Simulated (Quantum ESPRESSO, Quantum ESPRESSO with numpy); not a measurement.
# C (Diamond): band edges against volume, part 2 of 2

How do the gap and the masses of C (Diamond) follow its volume? The cell was relaxed beforehand at this level; its volume lies 1.1 % under that of the starting entry.

Quantum ESPRESSO 7.5; DFT PBEsol, scalar-relativistic, plane waves, GBRV ultrasoft pseudopotentials.

So far, gap (eV): step 4 (band edges, V/V0 = 1) 4.03; step 8 (cell volume +2.0 %) 3.99; step 10 (cell volume -4.0 %) 4.13; step 12 (cell volume +4.0 %) 3.95; step 14 (cell volume -6.0 %) 4.18.

### 15. Cell, V/V0 = 1.06

The cell differs from the one that the last finished run ended in (a 2.462 → 2.562 Å, b 2.462 → 2.562 Å, c 2.462 → 2.562 Å).

scf.in

```
 &control
    calculation='scf',
    prefix='x',
    outdir='./tmp',
    pseudo_dir='./pseudo',
    tprnfor=.true.,
    tstress=.true.,
 /
 &system
    ibrav=0,
    nat=2,
    ntyp=1,
    ecutwfc=45.0,
    ecutrho=270.0,
    occupations='smearing',
    smearing='gaussian',
    degauss=0.001,
 /
 &electrons
    conv_thr=1.0d-10,
    mixing_beta=0.7,
    electron_maxstep=100,
 /
ATOMIC_SPECIES
 C      12.0110  C.upf
CELL_PARAMETERS angstrom
     0.000000000    1.811902308    1.811902308
     1.811902308    0.000000000    1.811902308
     1.811902308    1.811902308    0.000000000
ATOMIC_POSITIONS crystal
 C      0.500000000   0.500000000   0.500000000
 C      0.750000000   0.750000000   0.750000000
K_POINTS automatic
 8 8 8 0 0 0
```

The run is started by

```console
$ OMP_NUM_THREADS=1 mpirun -n 3 pw.x -nk 3 -in scf.in > scf.out
```

Elapsed: 2.9 s, on 3 MPI ranks of Intel Xeon at 2.80GHz (Skylake/Cascade Lake), shared host; peak memory 0.16 GiB.

The pressure is -23.51 GPa.

The run ends at a pressure of -23.51 GPa.

### 16. Band edges, V/V0 = 1.06

bands.in

```
 &control
  verbosity = 'high'
    calculation='bands',
    prefix='x',
    outdir='./tmp',
    pseudo_dir='./pseudo',
 /
 &system
  nbnd = 12
    ibrav=0,
    nat=2,
    ntyp=1,
    ecutwfc=45.0,
    ecutrho=270.0,
    occupations='smearing',
    smearing='gaussian',
    degauss=0.001,
 /
 &electrons
  diago_full_acc = .true.
  diago_thr_init = 1.0d-9
    conv_thr=1.0d-10,
    mixing_beta=0.7,
    electron_maxstep=100,
 /
ATOMIC_SPECIES
 C      12.0110  C.upf
CELL_PARAMETERS angstrom
     0.000000000    1.811902308    1.811902308
     1.811902308    0.000000000    1.811902308
     1.811902308    1.811902308    0.000000000
ATOMIC_POSITIONS crystal
 C      0.500000000   0.500000000   0.500000000
 C      0.750000000   0.750000000   0.750000000
K_POINTS crystal
 106
   0.000000000  0.365260617  0.365260617 1
   0.000000000  0.376795546  0.376795546 1
   0.011534928  0.365260617  0.376795546 1
   0.011534928  0.376795546  0.365260617 1
   0.008156426  0.373417043  0.381573469 1
  -0.008156426  0.373417043  0.365260617 1
   0.008156426  0.381573469  0.373417043 1
  -0.008156426  0.365260617  0.373417043 1
      [... 98 more points cut here ...]
```

The run is started by

```console
$ OMP_NUM_THREADS=1 mpirun -n 3 pw.x -nk 3 -in bands.in > bands.out
```

Run time: 4.2 s. Hardware: 3 MPI ranks; peak memory 0.16 GiB.

Principal masses from central differences at 0.008 and 0.03 1/Å; none where several bands meet, where no mass tensor could be fitted or where the gap at the point is too small for a parabola; 0.04 and 0.08 1/Å away from Γ, extrapolated to zero step, since the plane-wave count jumps with k. Band extrema:

```
      band     point  k1      k2      k3  valleys in the zone  degeneracy  E - E_VBM (eV)  direct gap there (eV)  m1 (m_e)  m2 (m_e)  m3 (m_e)  DOS mass of one valley (m_e)  conductivity mass (m_e)  non-parabolicity (1/eV)
conduction  Γ-X 0.73   0  0.3653  0.3653                    6           1           3.906                  9.335     0.287     0.287      1.58                         0.507                    0.395                        -
   valence         Γ   0       0       0                    1           3               0                   5.41         -         -         -                             -                        -                        -
```

The gap is 3.906 eV, -129 meV against the first member of the series.

### 17. Cell, V/V0 = 0.91

The cell differs from the one that the last finished run ended in (a 2.562 → 2.435 Å, b 2.562 → 2.435 Å, c 2.562 → 2.435 Å).

Edit scf.in of step 15 so:

```diff
@@ -26,5 +26,5 @@
 CELL_PARAMETERS angstrom
-     0.000000000    1.811902308    1.811902308
-     1.811902308    0.000000000    1.811902308
-     1.811902308    1.811902308    0.000000000
+     0.000000000    1.722053424    1.722053424
+     1.722053424    0.000000000    1.722053424
+     1.722053424    1.722053424    0.000000000
 ATOMIC_POSITIONS crystal
```

The run is started by

```console
$ OMP_NUM_THREADS=1 mpirun -n 3 pw.x -nk 3 -in scf.in > scf.out
```

It took 2.3 s on 3 MPI ranks; peak memory 0.16 GiB; 6.1 s of CPU time.

The pressure is 50.28 GPa.

The run ends at a pressure of 50.28 GPa.

### 18. Band edges, V/V0 = 0.91

bands.in

```
 &control
  verbosity = 'high'
    calculation='bands',
    prefix='x',
    outdir='./tmp',
    pseudo_dir='./pseudo',
 /
 &system
  nbnd = 12
    ibrav=0,
    nat=2,
    ntyp=1,
    ecutwfc=45.0,
    ecutrho=270.0,
    occupations='smearing',
    smearing='gaussian',
    degauss=0.001,
 /
 &electrons
  diago_full_acc = .true.
  diago_thr_init = 1.0d-9
    conv_thr=1.0d-10,
    mixing_beta=0.7,
    electron_maxstep=100,
 /
ATOMIC_SPECIES
 C      12.0110  C.upf
CELL_PARAMETERS angstrom
     0.000000000    1.722053424    1.722053424
     1.722053424    0.000000000    1.722053424
     1.722053424    1.722053424    0.000000000
ATOMIC_POSITIONS crystal
 C      0.500000000   0.500000000   0.500000000
 C      0.750000000   0.750000000   0.750000000
K_POINTS crystal
 106
   0.000000000  0.371364241  0.371364241 1
   0.000000000  0.382327174  0.382327174 1
   0.010962933  0.371364241  0.382327174 1
   0.010962933  0.382327174  0.371364241 1
   0.007751964  0.379116205  0.386868169 1
  -0.007751964  0.379116205  0.371364241 1
   0.007751964  0.386868169  0.379116205 1
  -0.007751964  0.371364241  0.379116205 1
      [... 98 more points cut here ...]
```

The run is started by

```console
$ OMP_NUM_THREADS=1 mpirun -n 3 pw.x -nk 3 -in bands.in > bands.out
```

Wall time 2.8 s (3 MPI ranks); peak memory 0.16 GiB.

Principal masses from central differences at 0.008 and 0.03 1/Å; none where several bands meet, where no mass tensor could be fitted or where the gap at the point is too small for a parabola; 0.04 and 0.08 1/Å away from Γ, extrapolated to zero step, since the plane-wave count jumps with k. Band extrema:

```
      band     point  k1      k2      k3  valleys in the zone  degeneracy  E - E_VBM (eV)  direct gap there (eV)  m1 (m_e)  m2 (m_e)  m3 (m_e)  DOS mass of one valley (m_e)  conductivity mass (m_e)  non-parabolicity (1/eV)
conduction  Γ-X 0.74   0  0.3714  0.3714                    6           1           4.253                   10.6     0.286     0.286      1.69                         0.517                    0.395                        -
   valence         Γ   0       0       0                    1           3               0                  5.827         -         -         -                             -                        -                        -
```

The gap is 4.253 eV, +218 meV against the first member of the series.

### 19. Cell, V/V0 = 0.88

The cell differs from the one that the last finished run ended in (a 2.435 → 2.408 Å, b 2.435 → 2.408 Å, c 2.435 → 2.408 Å).

Edit scf.in of step 17 so:

```diff
@@ -26,5 +26,5 @@
 CELL_PARAMETERS angstrom
-     0.000000000    1.722053424    1.722053424
-     1.722053424    0.000000000    1.722053424
-     1.722053424    1.722053424    0.000000000
+     0.000000000    1.702917913    1.702917913
+     1.702917913    0.000000000    1.702917913
+     1.702917913    1.702917913    0.000000000
 ATOMIC_POSITIONS crystal
```

The run is started by

```console
$ OMP_NUM_THREADS=1 mpirun -n 3 pw.x -nk 3 -in scf.in > scf.out
```

It took 2.2 s on 3 MPI ranks; peak memory 0.16 GiB.

The pressure is 72.34 GPa.

The run ends at a pressure of 72.34 GPa.

### 20. Band edges, V/V0 = 0.88

bands.in

```
 &control
  verbosity = 'high'
    calculation='bands',
    prefix='x',
    outdir='./tmp',
    pseudo_dir='./pseudo',
 /
 &system
  nbnd = 12
    ibrav=0,
    nat=2,
    ntyp=1,
    ecutwfc=45.0,
    ecutrho=270.0,
    occupations='smearing',
    smearing='gaussian',
    degauss=0.001,
 /
 &electrons
  diago_full_acc = .true.
  diago_thr_init = 1.0d-9
    conv_thr=1.0d-10,
    mixing_beta=0.7,
    electron_maxstep=100,
 /
ATOMIC_SPECIES
 C      12.0110  C.upf
CELL_PARAMETERS angstrom
     0.000000000    1.702917913    1.702917913
     1.702917913    0.000000000    1.702917913
     1.702917913    1.702917913    0.000000000
ATOMIC_POSITIONS crystal
 C      0.500000000   0.500000000   0.500000000
 C      0.750000000   0.750000000   0.750000000
K_POINTS crystal
 106
   0.000000000  0.373024462  0.373024462 1
   0.000000000  0.383865574  0.383865574 1
   0.010841112  0.373024462  0.383865574 1
   0.010841112  0.383865574  0.373024462 1
   0.007665824  0.380690286  0.388356110 1
  -0.007665824  0.380690286  0.373024462 1
   0.007665824  0.388356110  0.380690286 1
  -0.007665824  0.373024462  0.380690286 1
      [... 98 more points cut here ...]
```

The run is started by

```console
$ OMP_NUM_THREADS=1 mpirun -n 3 pw.x -nk 3 -in bands.in > bands.out
```

The job ended after 3 s (3 MPI ranks; peak memory 0.16 GiB).

Principal masses from central differences at 0.008 and 0.03 1/Å; none where several bands meet, where no mass tensor could be fitted or where the gap at the point is too small for a parabola; 0.04 and 0.08 1/Å away from Γ, extrapolated to zero step, since the plane-wave count jumps with k. Band extrema:

```
      band     point  k1     k2     k3  valleys in the zone  degeneracy  E - E_VBM (eV)  direct gap there (eV)  m1 (m_e)  m2 (m_e)  m3 (m_e)  DOS mass of one valley (m_e)  conductivity mass (m_e)  non-parabolicity (1/eV)
conduction  Γ-X 0.75   0  0.373  0.373                    6           1           4.335                  10.91     0.286     0.286      1.72                          0.52                    0.396                        -
   valence         Γ   0      0      0                    1           3               0                   5.92         -         -         -                             -                        -                        -
```

The gap is 4.335 eV, +300 meV against the first member of the series.

### 21. The series

This step: DFT PBEsol, scalar-relativistic, plane waves, GBRV ultrasoft pseudopotentials (Quantum ESPRESSO with numpy post-processing).

Volume imposed; symmetry fixes shape and sites; hole masses are thermal values and scatter by a few per cent. Series, by row:

```
V/V0  strain of the first free axis  strain of the second free axis  pressure (GPa)  volume (Å³/atom)  gap (eV)  VBM       CBM  electron conductivity mass (m_e)  hole conductivity mass (m_e)
0.88                              -                               -           72.34             4.938     4.335    Γ  Γ-X 0.75                             0.396                          0.44
0.91                              -                               -           50.28             5.107     4.253    Γ  Γ-X 0.74                             0.395                         0.445
0.94                              -                               -           31.14             5.275     4.177    Γ  Γ-X 0.74                             0.395                         0.448
0.96                              -                               -           19.78             5.387     4.128    Γ  Γ-X 0.74                             0.395                          0.45
0.98                              -                               -            9.45               5.5      4.08    Γ  Γ-X 0.74                             0.394                         0.451
   1                              -                               -            0.03             5.612     4.035    Γ  Γ-X 0.73                             0.394                         0.454
1.02                              -                               -           -8.56             5.724     3.991    Γ  Γ-X 0.73                             0.395                         0.455
1.04                              -                               -          -16.38             5.836     3.948    Γ  Γ-X 0.73                             0.395                         0.455
1.06                              -                               -          -23.51             5.948     3.906    Γ  Γ-X 0.73                             0.395                         0.458
```

### 22. What came out

| Item | Value |
| --- | --- |
| V/V0 = 0.88 | gap 4.335 eV, electron conductivity mass 0.396 mₑ, pressure 72.3 GPa |
| V/V0 = 0.91 | gap 4.253 eV, electron conductivity mass 0.395 mₑ, pressure 50.3 GPa |
| V/V0 = 0.94 | gap 4.177 eV, electron conductivity mass 0.395 mₑ, pressure 31.1 GPa |
| V/V0 = 0.96 | gap 4.128 eV, electron conductivity mass 0.395 mₑ, pressure 19.8 GPa |
| V/V0 = 0.98 | gap 4.080 eV, electron conductivity mass 0.394 mₑ, pressure 9.4 GPa |
| V/V0 = 1 | gap 4.035 eV, electron conductivity mass 0.394 mₑ, pressure 0.0 GPa |
| V/V0 = 1.02 | gap 3.991 eV, electron conductivity mass 0.395 mₑ, pressure -8.6 GPa |
| V/V0 = 1.04 | gap 3.948 eV, electron conductivity mass 0.395 mₑ, pressure -16.4 GPa |
| V/V0 = 1.06 | gap 3.906 eV, electron conductivity mass 0.395 mₑ, pressure -23.5 GPa |

**Reading.** A parabola through the 5 volumes nearest rest with the conduction minimum at Γ–X gives dE_g/dlnV = -2.24 eV at V/V0 = 1, and the pressures give a bulk modulus of 450 GPa there, so the gap moves by 5 meV/GPa. The structure type is kept, and no dislocations or phase changes relieve the strain. Masses in the series are curvatures where the edge is a single band and thermal averages where it is degenerate or crowded, so they are not all alike in kind. Semilocal functionals usually give gaps that are too small, and light masses that are too light along with them. Without spin–orbit coupling the valence top is threefold; the coupling would split off one band and change the heavy-hole masses.

[Launcher and loader lines and one remark on files are left out of these logs.]

[Logs are printed without paths, hosts, clocks, repeated set-up lines and the standing remarks that a program may print on its own settings, such as how far it seeks lower states.]

[Hosts, paths, dates, database ids (printed as entryN), source tags and the programs' standing remarks are cut or masked in the printed files.]
